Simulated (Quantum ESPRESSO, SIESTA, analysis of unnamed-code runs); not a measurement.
**RbCl (Fm-3m):V_Cl, a ladder of methods on one cell (SIESTA)**

We place the charge-transition levels of V_Cl in RbCl (Fm-3m) with atom-centred orbitals, then repeat the energies at other levels of method to see what holds. Model: a cell of 72 host atoms with 1 Cl taken out.

Method: SIESTA numerical-orbital DFT, PBEsol, DZP basis, PseudoDojo 0.4.1 potentials converted to PSML; charged supercells in a uniform background, point-charge correction with alignment at far sites, in SIESTA 5.4.2.

## 1. Set-up

The cell holds 71 atoms: 36 Rb and 35 Cl. Cell: a = 14.083 Å, b = 14.083 Å, c = 18.778 Å, α = 60.0°, β = 60.0°, γ = 60.0°. It derives from RbCl (space group Fm-3m). Nearest the centre at fractional (0.500, 0.500, 0.625): Rb38 at 3.32 Å, Rb44 at 3.32 Å, Rb60 at 3.32 Å, Rb68 at 3.32 Å, Rb62 at 3.32 Å, Rb46 at 3.32 Å, Cl16 at 4.69 Å, Cl22 at 4.69 Å.

As a file:

```xyz
71
Lattice="0.0004 9.9585 9.9585 9.9585 0.0004 9.9585 13.2780 13.2780 0.0005" Properties=species:S:1:pos:R:3 pbc="T T T"
Rb    0.0000    0.0000    0.0000
Cl    3.3196    3.3196    3.3196
Rb    3.3195    3.3195    0.0001
Cl    6.6390    6.6390    3.3197
Rb    6.6390    6.6390    0.0003
Cl    9.9585    9.9585    3.3198
Rb    9.9585    9.9585    0.0004
Cl   13.2780   13.2780    3.3200
Rb    3.3195    0.0001    3.3195
Cl    6.6390    3.3197    6.6390
Rb    6.6390    3.3196    3.3196
Cl    9.9585    6.6392    6.6392
Rb    9.9585    6.6391    3.3198
Cl   13.2780    9.9587    6.6393
Rb   13.2780    9.9586    3.3199
Cl   16.5975   13.2782    6.6394
Rb    6.6390    0.0003    6.6390
Cl    9.9585    3.3198    9.9585
Rb    9.9585    3.3198    6.6391
Cl   13.2780    6.6393    9.9587
Rb   13.2780    6.6392    6.6392
Cl   16.5975    9.9588    9.9588
Rb   16.5974    9.9587    6.6394
Cl   19.9170   13.2783    9.9589
Rb    0.0001    3.3195    3.3195
Cl    3.3197    6.6390    6.6390
Rb    3.3196    6.6390    3.3196
Cl    6.6392    9.9585    6.6392
Rb    6.6391    9.9585    3.3198
Cl    9.9587   13.2780    6.6393
Rb    9.9586   13.2780    3.3199
Cl   13.2782   16.5975    6.6394
Rb    3.3196    3.3196    6.6390
Cl    6.6392    6.6392    9.9585
Rb    6.6391    6.6391    6.6391
Cl    9.9587    9.9587    9.9587
Rb    9.9586    9.9586    6.6392
Rb   13.2781   13.2781    6.6394
Cl   16.5976   16.5976    9.9589
Rb    6.6391    3.3198    9.9585
Cl    9.9587    6.6393   13.2780
Rb    9.9586    6.6392    9.9586
Cl   13.2782    9.9588   13.2782
Rb   13.2781    9.9587    9.9587
Cl   16.5976   13.2783   13.2783
Rb   16.5976   13.2782    9.9589
Cl   19.9171   16.5978   13.2784
Rb    0.0003    6.6390    6.6390
Cl    3.3198    9.9585    9.9585
Rb    3.3198    9.9585    6.6391
Cl    6.6393   13.2780    9.9587
Rb    6.6392   13.2780    6.6392
Cl    9.9588   16.5975    9.9588
Rb    9.9587   16.5974    6.6394
Cl   13.2783   19.9170    9.9589
Rb    3.3198    6.6391    9.9585
Cl    6.6393    9.9587   13.2780
Rb    6.6392    9.9586    9.9586
Cl    9.9588   13.2782   13.2782
Rb    9.9587   13.2781    9.9587
Cl   13.2783   16.5976   13.2783
Rb   13.2782   16.5976    9.9589
Cl   16.5978   19.9171   13.2784
Rb    6.6392    6.6392   13.2780
Cl    9.9588    9.9588   16.5975
Rb    9.9587    9.9587   13.2781
Cl   13.2783   13.2783   16.5976
Rb   13.2782   13.2782   13.2782
Cl   16.5978   16.5978   16.5978
Rb   16.5977   16.5977   13.2784
Cl   19.9173   19.9173   16.5979
```

Known beforehand: the electronic dielectric constant, 2.39, and the static one, 5.39, from a response run on this crystal (DFPT, PBEsol, Quantum ESPRESSO) at that run's own cell.

The cell's shortest repeat is 14.1 Å.

The primitive cell was relaxed at this level beforehand, to 73.15 Å³.

The defect-free supercell was relaxed beforehand, from displaced atoms: they ended at most 0.01 Å from the sites they started about, so the symmetric structure holds.

## 2. Band edges

Levels are counted from the valence top, which comes from the unit cell, dense mesh; the energy of the host comes from the defect-free supercell at the defects' own k-points, so that the host's part of the sampling error cancels.

host.fdf reads:

```
SystemName                      RbCl
SystemLabel                     host
NumberOfSpecies                 2
NumberOfAtoms                   2
%block ChemicalSpeciesLabel
  1   37 Rb
  2   17 Cl
%endblock ChemicalSpeciesLabel
LatticeConstant                 1.0 Ang
%block LatticeVectors
     0.000133000     3.319488000     3.319488000
     3.319488000     0.000133000     3.319488000
     3.319488000     3.319488000     0.000133000
%endblock LatticeVectors
AtomicCoordinatesFormat         Fractional
%block AtomicCoordinatesAndAtomicSpecies
     0.000000000     0.000000000     0.000000000  1
     0.499999925     0.499999925     0.499999925  2
%endblock AtomicCoordinatesAndAtomicSpecies
%block kgrid.MonkhorstPack
    8   0   0  0.00
    0   8   0  0.00
    0   0   8  0.00
%endblock kgrid.MonkhorstPack
XC.Functional                   GGA
XC.Authors                      PBEsol
PAO.BasisSize                   DZP
PAO.EnergyShift                 0.005 Ry
Mesh.Cutoff                     300 Ry
OccupationFunction              FD
ElectronicTemperature           0.01 eV
MaxSCFIterations                150
SCF.MustConverge                true
SCF.Mixer.Method                Pulay
SCF.Mixer.Weight                0.2
SCF.Mixer.History               10
SCF.DM.Tolerance                1.0e-4
SCF.H.Tolerance                 1.0e-3 eV
WriteForces                     true
Charge.Mulliken                 end
```

Command:

```bash
$ OMP_NUM_THREADS=1 siesta host.fdf > host.out
```

Log:

```text
Version         : 5.4.2

                           ***********************
                           *  WELCOME TO SIESTA  *
                           ***********************

[...]
reinit: Reading from file host.fdf

reinit: -----------------------------------------------------------------------
reinit: System Name: RbCl
reinit: -----------------------------------------------------------------------
reinit: System Label: host
reinit: -----------------------------------------------------------------------

initatom: Reading input for the pseudopotentials and atomic orbitals ----------
Species number:   1 Atomic number:   37 Label: Rb
Species number:   2 Atomic number:   17 Label: Cl

[... pseudopotential checks and orbital generation ...]

prinput: Basis input

PAO.BasisType split

%block ChemicalSpeciesLabel
    1   37 Rb                      # Species index, atomic number, species label
    2   17 Cl                      # Species index, atomic number, species label
%endblock ChemicalSpeciesLabel

%block PAO.Basis                 # Define Basis set
# WARNING: This information might be incomplete!
[...]
(Free)E + p*V (eV/cell)    -1184.1619
Target enthalpy (eV/cell)    -1184.1609
[...]
siesta: Final energy (eV):
siesta:  Band Struct. =    -247.771894
siesta:       Kinetic =     349.550077
siesta:       Hartree =     218.092068
siesta:         Exch. =    -286.704013
siesta:         Corr. =     -25.643246
siesta:   Exch.-corr. =    -312.347259
siesta:  Ion-electron =    -783.321852
siesta:       Ion-ion =    -656.133980
siesta:         Total =   -1184.160946
siesta:         Fermi =      -5.366519
[...]
siesta: Stress tensor (static) (eV/Ang**3):
siesta:     0.000014   -0.000004   -0.000004
siesta:    -0.000004    0.000014   -0.000004
siesta:    -0.000004   -0.000004    0.000014
[...]
siesta: Cell volume =         73.150484 Ang**3
[...]
siesta: Pressure (static):
siesta:                Solid            Molecule  Units
siesta:          -0.00000015         -0.00000015  Ry/Bohr**3
siesta:          -0.00001370         -0.00001373  eV/Ang**3
siesta:          -0.02194475         -0.02199846  kBar
[...]
mulliken: Qtot =       16.000

Mulliken Atomic Populations:
Atom #   charge [q] valence [e]  Species
     1     0.429610    8.570390  Rb
     2    -0.429610    7.429610  Cl
 Total    -0.000000

Job completed
```

It took 11 s on 1 MPI rank of Arm Neoverse V1, shared host; peak memory 0.2 GiB.

The gap at this level is 4.64 eV.

Test of the sampling: at one point at (¼, ¼, ¼) the host's energy lies under 1 meV an atom below its value on the primitive cell's dense mesh, close enough for the relaxations.

[end of part 1 of 5]

[Logs are printed without paths, hosts, clocks, repeated set-up lines and the standing remarks that a program may print on its own settings, such as how far it seeks lower states.]

[Hosts, paths, dates, database ids (printed as entryN), source tags and the programs' standing remarks are cut or masked in the printed files.]

[For some hosts the program warned that the k-mesh of the response run may be too coarse for force constants and the static dielectric constant; such warnings are not shown here.]

[Charge tables in the logs are Mulliken or Hirshfeld populations, whose sizes and signs can differ; where basis functions stand at a vacancy, SIESTA counts their charge against the missing atom's valence.]

[In relaxation paths of CP2K, step 0 can be the structure after the first move, since the trajectory file begins there, and the last row can be the final structure solved once more.]

[This study's Quantum ESPRESSO runs used version 7.5.]
